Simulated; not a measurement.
# AlN (P6_3mc): O_N, q = +1, part 2 of 2

Wanted: the geometry of O_N at charge +1 in AlN (P6_3mc), and the states that it brings. We take a cell of 72 host atoms with 1 N taken out and 1 O put in.

Plane-wave PAW DFT, r2SCAN; relaxation and single points of a defect supercell at fixed charge in a uniform background.

So far: Set-up; Geometry, r2SCAN.

## Step 2: Geometry, r2SCAN (continued)

Level of this step: plane-wave PAW DFT, r2SCAN; relaxation of all atoms of a defect supercell at fixed charge in a uniform background; PAW set soft_1.

Relaxation path:

| step | energy less that of the first step (eV) | largest force component (eV/Å) |
| --- | --- | --- |
| 1 | 0.0000 | 1.9336 |
| 2 | -1.5388 | 1.0353 |
| 3 | -2.2160 | 0.0806 |
| 4 | -2.2171 | 0.0416 |
| 5 | -2.2174 | 0.0117 |

The atoms that moved most (Å, from the sites as typed, ahead of the random displacement, the mean shift of all atoms taken out):

| atom | dx | dy | dz | length |
| --- | --- | --- | --- | --- |
| Al33 | 0.001 | 0.000 | -0.082 | 0.082 |
| Al26 | 0.000 | -0.060 | 0.017 | 0.063 |
| Al58 | 0.052 | 0.031 | 0.017 | 0.062 |
| Al34 | -0.051 | 0.030 | 0.018 | 0.062 |
| Al37 | 0.000 | 0.000 | 0.028 | 0.028 |
| N40 | 0.015 | -0.009 | -0.014 | 0.022 |
| N64 | -0.011 | -0.009 | -0.014 | 0.020 |
| N36 | 0.006 | -0.003 | 0.019 | 0.020 |

The largest force component ends at 0.0117 eV/Å, within the tolerance of 0.02 eV/Å. The energy fell by 2.22 eV, counted from the randomly displaced start.

Neighbours of O35 at the end:

| atom | distance (Å) |
| --- | --- |
| Al34 | 1.951 |
| Al58 | 1.955 |
| Al26 | 1.955 |
| Al33 | 1.970 |
| N36 | 3.039 |
| N28 | 3.043 |
| N60 | 3.043 |
| N40 | 3.055 |
| N64 | 3.058 |
| N32 | 3.059 |
| N27 | 3.095 |
| N59 | 3.095 |
| N11 | 3.095 |
| N43 | 3.095 |
| N67 | 3.095 |
| N3 | 3.096 |

## Step 3: Levels and charges at this geometry

Defect states can disperse in a cell of this size, so the energy is taken again at a 2×2×2 shifted mesh, on the relaxed structure. This run also reports how far each state near the gap is spread.

The sampling is now a 2×2×2 shifted mesh.

The input, qp1.point/input.yaml:

```yaml
crystal:
  checkpoint: "../qp1.relax.run"
  host: checkpoint
total_charge: 1
basis:
  ecutwfc: 500
  xc_grid: 2
hamiltonian:
  xc: r2scan
  pseudopotentials: { kind: paw, paw: { folder: soft_1 } }
kpoints:
  mp_grid: { grid: [2, 2, 2], shift: [0.5, 0.5, 0.5] }
scf:
  occupations: { method: fermi_dirac, width: 0.01 }
  max_iter: 100
output:
  forces: true
  eigenvalues: true
  charged_corrections:
    epsilon: [4.49, 4.49, 4.72]
    static_epsilon: [8.15, 8.15, 9.65]
    defect_position: [0.555556, 0.444444, 0.440398]
  eigenstates: { localisation: true }
  populations: true
  band_densities: [{ bands: [v1, v1] }, { bands: [c1, c1] }]
  write_density: true
  write_potential: true
  volumetric_format: npy
checkpoint:
  read: "../qp1.relax.run"
  write: "../qp1.point.run"
  compress: false
  write_wavefunctions: false
  write_every: 100000
```

The run is started by

```bash
$ dft run input.yaml --threads 4 --pin off --max-ram 7536MiB --backend cpu --events-out ev --progress --plain --runs-dir out
```

Numbers of over 12 decimals in the logs are rounded to 6 here.

What it wrote:

```text
[...]
crystal.checkpoint: the structure is that of <dir>, a `relax` run, at its step 5: its result, under r2scan at a charge of 1 e; 72 atoms read, 0 with a starting moment; crystal.structure_sha256 for this input is
[...]
Crystal: 72 atoms, lattice volume = 748.907 Å³
Basis set: ecut = 500 eV, 18913 PW (Γ), exchange–correlation on 144×144×150 points (8 copies of the dense FFT grid, shifted against one another)
Bands: 216, of which v1, the nominal top of the filled ones, is band 144 counted from 1 (143 counted from 0)
Symmetry: 1 space group operations
[...]
k-points: 4 of 8 (time reversal used)
[...]
SCF iter   6: F=-33618.185516 eV  HF=-33618.185516 eV  |F-HF|=1.40e-8  |Δ(HF+E_count)|=   3.77e-7  Δρ=2.87e-6  dr2=4.19e-8  dr2_τ=4.26e-9  ethr=3.47e-11  ⟨swp⟩=8.8  Hψ=5313  notcnv=0
SCF 1 converged in 6 iterations: F = -33618.185516 eV  dr2 = 4.19e-8
[...]
SCF converged after 6 iterations
Free energy (F): -33618.185516 eV
[...]
Internal energy: -33618.185516 eV  (E = F + TS)
E sigma→0 (E₀):  -33618.185516 eV
Fermi energy:    9.444404 eV
[...]
--- Forces (eV/Å), atoms counted from 1 ---
  atom   1  Al     0.02813842    -0.01640605    -0.01785554
  atom   2  Al    -0.02374157     0.01014150    -0.02103182
  [... 23 atoms left out ...]
  atom  26  Al    -0.02086290     0.00195623    -0.01274763
  [... 5 atoms left out ...]
  atom  32  N     -0.03187646     0.02499453     0.02043154
  atom  33  Al     0.02571080    -0.01626883    -0.02288468
  atom  34  Al    -0.02928453     0.01587595    -0.02536063
  atom  35  O      0.01613477    -0.01074046     0.00119155
  atom  36  N     -0.03527472     0.02074720     0.02427301
  [... 3 atoms left out ...]
  atom  40  N     -0.02953415     0.01961500     0.01392474
  [... 17 atoms left out ...]
  atom  58  Al    -0.00693494     0.01671278    -0.01664540
  [... 1 atom left out ...]
  atom  60  N     -0.03965265     0.01611516     0.01918169
  [... 3 atoms left out ...]
  atom  64  N     -0.03909600     0.02053398     0.02083735
  [... 8 atoms left out ...]
  max |Σ_I F_I| component: 3.47e-2 eV/Å
[...]
F Makov-Payne    = n/a  (the rows are of the electrons' constant alone; dft place-levels tells what screens the charge)
[...]
--- Band table (eV) ---
[...]
[... further k-points left out ...]
--- Löwdin populations: 72 sites ---
  site symbol       q [e]
     0     Al      1.8555
     1     Al      1.8568
  [... 23 atoms left out ...]
    25     Al      1.8110
  [... 5 atoms left out ...]
    31      N      6.0595
    32     Al      1.8121
    33     Al      1.8110
    34      O      6.7893
    35      N      6.0639
  [... 3 atoms left out ...]
    39      N      6.0595
  [... 17 atoms left out ...]
    57     Al      1.8110
  [... 1 atom left out ...]
    59      N      6.0639
  [... 3 atoms left out ...]
    63      N      6.0595
  [... 8 atoms left out ...]
  spilling = 0.008305 (of n_electrons = 288.000000)
--- Band densities, each state counted as filled ---
  window                                       electrons  max residual (eV)  cut levels
  bands: [v1, v1]                               2.000000            5.8e-10           0
  bands: [c1, c1]                               2.000000             1.3e-4           0
```

It took 83 s on 4 threads of Intel Xeon Platinum 8259CL at 2.50GHz (Skylake/Cascade Lake), shared host; peak memory 3.9 GiB; 5.1 min of CPU time.

Under r2SCAN at a 2×2×2 shifted mesh the largest force component on this structure is 0.04 eV/Å.

States next to the filling edge at the first k-point, on the run's own zero (eigenstates.tsv). The participation number counts the atoms that a state is spread over, of 72; bands count from 0.

| spin | band | energy (eV) | occupation | participation | largest share on | share |
| --- | --- | --- | --- | --- | --- | --- |
| both | 138 | 6.344 | 2.00 | 38.6 | N39 | 0.05 |
| both | 139 | 6.362 | 2.00 | 38.5 | N63 | 0.06 |
| both | 140 | 6.497 | 2.00 | 41.0 | N39 | 0.05 |
| both | 141 | 6.548 | 2.00 | 39.3 | N23 | 0.05 |
| both | 142 | 6.599 | 2.00 | 37.0 | N23 | 0.05 |
| both | 143 | 6.699 | 2.00 | 40.6 | N55 | 0.04 |
| both | 144 | 12.533 | 0.00 | 30.0 | O35 | 0.11 |
| both | 145 | 12.871 | 0.00 | 67.5 | Al58 | 0.02 |
| both | 146 | 12.916 | 0.00 | 63.6 | Al10 | 0.03 |
| both | 147 | 13.079 | 0.00 | 65.4 | Al18 | 0.02 |
| both | 148 | 13.155 | 0.00 | 62.4 | Al26 | 0.03 |

Under r2SCAN at the first k-point of a 2×2×2 shifted mesh, the highest filled state is spread over 41 of 72 atoms, and the lowest empty one, 5.83 eV above it, is spread over 30 of 72 atoms.

Löwdin populations of the atoms near the centre, and their excess over far atoms of the same element, which can also hold differences between inequivalent host sites (the log counts sites from 0):

| atom | distance from the centre (Å) | electrons | excess |
| --- | --- | --- | --- |
| O35 | 0.01 | 6.789 | - |
| Al58 | 1.95 | 1.811 | -0.045 |
| Al34 | 1.95 | 1.811 | -0.045 |
| Al26 | 1.95 | 1.811 | -0.045 |
| Al33 | 1.98 | 1.812 | -0.044 |
| N64 | 3.05 | 6.060 | -0.002 |
| N40 | 3.05 | 6.060 | -0.002 |
| N32 | 3.05 | 6.059 | -0.002 |

Smooth density of the highest filled band in the ac plane at fractional y = 0.444, through the centre, with atoms of Al and N and O within 0.45 Å of it.

Values in units of 1e-2 Å⁻³, 13 rows by 16 columns, each cell a mean:
```
0.1 0.1 0.6 3.3 1.6 0.2 0.0 0.2 1.3 1.4 0.3 0.0 0.1 1.2 3.4 0.7
0.0 0.0 0.4 2.3 1.2 0.1 0.0 0.1 0.7 0.8 0.2 0.0 0.1 1.0 2.5 0.6
0.1 0.1 0.1 0.2 0.2 0.0 0.0 0.0 0.1 0.1 0.0 0.0 0.0 0.1 0.2 0.1
0.2 0.2 0.1 0.0 0.0 0.1 0.1 0.1 0.0 0.0 0.1 0.2 0.2 0.0 0.0 0.0
0.1 0.2 0.1 0.0 0.0 0.0 0.1 0.1 0.0 0.0 0.0 0.1 0.1 0.0 0.0 0.0
0.1 0.1 0.1 0.2 0.1 0.0 0.0 0.0 0.0 0.0 0.0 0.0 0.0 0.1 0.2 0.1
0.1 0.0 0.4 2.6 1.3 0.1 0.0 0.0 0.2 0.2 0.0 0.0 0.1 1.0 2.9 0.5
0.0 0.0 0.4 2.8 1.3 0.1 0.0 0.0 0.2 0.3 0.0 0.0 0.1 1.0 3.1 0.5
0.0 0.0 0.2 0.8 0.5 0.1 0.0 0.0 0.0 0.0 0.0 0.0 0.0 0.5 0.9 0.2
0.2 0.2 0.1 0.0 0.0 0.1 0.1 0.1 0.0 0.0 0.1 0.1 0.1 0.0 0.0 0.0
0.1 0.2 0.1 0.0 0.0 0.1 0.1 0.1 0.0 0.0 0.0 0.1 0.1 0.0 0.0 0.0
0.1 0.2 0.0 0.0 0.0 0.0 0.1 0.0 0.0 0.0 0.0 0.1 0.1 0.0 0.0 0.0
0.0 0.0 0.3 0.9 0.6 0.1 0.0 0.1 0.3 0.4 0.1 0.0 0.1 0.5 1.0 0.3
```
Columns run along a (9.3 Å), rows up along c (10.0 Å). Atoms in or near the plane, at fractional coordinates: Al at (0.22, 0.25), N at (0.22, 0.44), Al at (0.22, 0.75), N at (0.22, 0.94), Al at (0.56, 0.24), O at (0.56, 0.44), Al at (0.56, 0.75), N at (0.56, 0.94), Al at (0.89, 0.25), N at (0.89, 0.44), Al at (0.89, 0.75), N at (0.89, 0.94).

Smooth density of the lowest empty band in the ac plane at fractional y = 0.444, through the centre, with atoms of Al and N and O within 0.45 Å of it.

Ten steps, logarithmic in the rise over the least value, from '_' (0.00 Å⁻³) to '@' (0.17 Å⁻³), each cell a mean:
```
________..--==--__________..::::__________::====::__
________..--++--..________::--::..________::====--__
________..----..____________....____________::--::__
____________________________________________________
______________......______________..____....________
________________..______________......____..________
__________________________________....______________
__________________________::----..__________________
________....__________..--======--::..________......
::::::....______..::--==++++++++++++==--::..____....
------::..______::==++++++======++****++--..______..
------::..::::..::==****==::==----++**++--..::::..::
--==------++**++::==++++--##@@@@====++++----**++==--
--------==++**++::==++==--##@@@@++--++==::==##**++--
------::..--==--..--++==--==**++::==++==::::==--::::
::::::::________..--==++++==----==++====::________..
::::::....______..::--==++++==++++++==--::..______..
..____..__________....::----::------::....________..
__________________________........__________________
____________________________________________________
____________....__________________________......____
____________........____________________......______
__....__________......________________....__________
__....____....______________..______________......__
```
Columns run along a (9.3 Å), rows up along c (10.0 Å). Atoms in or near the plane, at fractional coordinates: Al at (0.22, 0.25), N at (0.22, 0.44), Al at (0.22, 0.75), N at (0.22, 0.94), Al at (0.56, 0.24), O at (0.56, 0.44), Al at (0.56, 0.75), N at (0.56, 0.94), Al at (0.89, 0.25), N at (0.89, 0.44), Al at (0.89, 0.75), N at (0.89, 0.94).

Electrostatic potential energy in the ac plane at fractional y = 0.444, through the centre, with atoms of Al and N and O within 0.45 Å of it. With pseudopotentials it is smooth inside the atoms' cores, unlike the true potential.

Values in eV, 13 rows by 16 columns, each cell a mean:
```
  4   4  -3 -31 -19   5   3   3 -26 -28   2   3   5 -15 -32  -7
 10  10   6 -11  -2  10  10   9  -6  -7   8  10  10   0 -12   4
  8   9  -2   1  -2   5   9   2  -1   0   0   9   6  -3   2  -3
  7   8  -3   5  -1   3   9   1   1   2  -1   9   5  -2   5  -3
 10  10   7   2   4   9  10   9   3   3   8  10   9   5   1   6
  6   5   9  10  10   7   5   8   9   9   8   5   6  10  10   9
  1   0   2 -16  -7   3  -1   3 -11 -13   3  -1   2  -4 -16   1
  8   8   0 -27 -15   8   7   5 -22 -24   4   7   8 -12 -28  -3
  9  10   4  -2   0   8  10   6  -1  -2   6  10   9   1  -3   3
  7   8  -4   8   0   3   9  -1   2   4  -2   9   4  -1   9  -4
  9   9   1  -2  -2   7   9   3  -3  -2   2   9   7  -2  -2   0
  9   9   9   8   9   9   9   9   8   8   9   9   9   9   8   9
  2   1   7   5   7   4   0   6   5   5   6   0   3   7   4   8
```
Columns run along a (9.3 Å; values clipped at the 3rd and 97th percentile), rows up along c (10.0 Å). Atoms in or near the plane, at fractional coordinates: Al at (0.22, 0.25), N at (0.22, 0.44), Al at (0.22, 0.75), N at (0.22, 0.94), Al at (0.56, 0.24), O at (0.56, 0.44), Al at (0.56, 0.75), N at (0.56, 0.94), Al at (0.89, 0.25), N at (0.89, 0.44), Al at (0.89, 0.75), N at (0.89, 0.94).

From the caveats of place-levels on the r2SCAN run of this state at a 2×2×2 shifted mesh, each cut to its opening words:

- charge +1: it parts from the run at its places by a charge that spreads by about 2 Å along one vector (1.4 Å or more is wide), by its potential at epsilon [4.49, 4.49, [...]

## Step 4: Results

| Quantity | Value |
| --- | --- |
| charge | +1 |
| total moment | none, the run has no spin polarisation |
| energy gained in the first finished relaxation of this state as set up | 2.22 eV, from the randomly displaced start |
| largest displacement from the ideal sites | 0.08 Å |
| neighbours of O35 | Al 1.95, Al 1.95, Al 1.96, Al 1.97, N 3.04, N 3.04, N 3.04, N 3.05, N 3.06, N 3.06, N 3.09, N 3.10, N 3.10, N 3.10 Å |
| move of O35 off its site | 0.01 Å |
| highest filled state at the first k-point | spread over 41 of 72 atoms |
| lowest empty state at the first k-point | 5.83 eV above it, spread over 30 of 72 atoms |

What this shows: At charge +1 the cell relaxes by 2.22 eV from its start (a figure that depends in part on that start) in its first finished relaxation; after the last one (r2SCAN) atoms stand up to 0.08 Å from the ideal sites; at the first k-point the highest filled state is spread over 41 of 72 atoms and the lowest empty one lies 5.83 eV above it. place-levels (r2SCAN) holds charge +1 at 0 μB, and puts (+1/0) at 4.73 eV (no change of the lowest state) above the valence top, with a gap of 4.88 eV. The energy fell by 2.217 eV from the randomly displaced start; against the sites as typed, Al33 ends farthest off, by 0.08 Å, once the mean shift is taken out. Against a neutral run at the same places, place-levels reads the difference in charge as wide (1.98 Å where it is widest against the cell, wide from 1.40 Å); the carrier so read can be that of either run. Limits: r2SCAN makes the gap too small and tends to spread out bound carriers.

[Logs are printed without paths, hosts, clocks, repeated set-up lines and the standing remarks that a program may print on its own settings, such as how far it seeks lower states.]

[Hosts, paths, dates, database ids (printed as entryN), source tags and the programs' standing remarks are cut or masked in the printed files.]

[A defect's name tells the site on which it was built; relaxed atoms can leave that site.]

[For some hosts the program warned that the k-mesh of the response run may be too coarse for force constants and the static dielectric constant; such warnings are not shown here.]
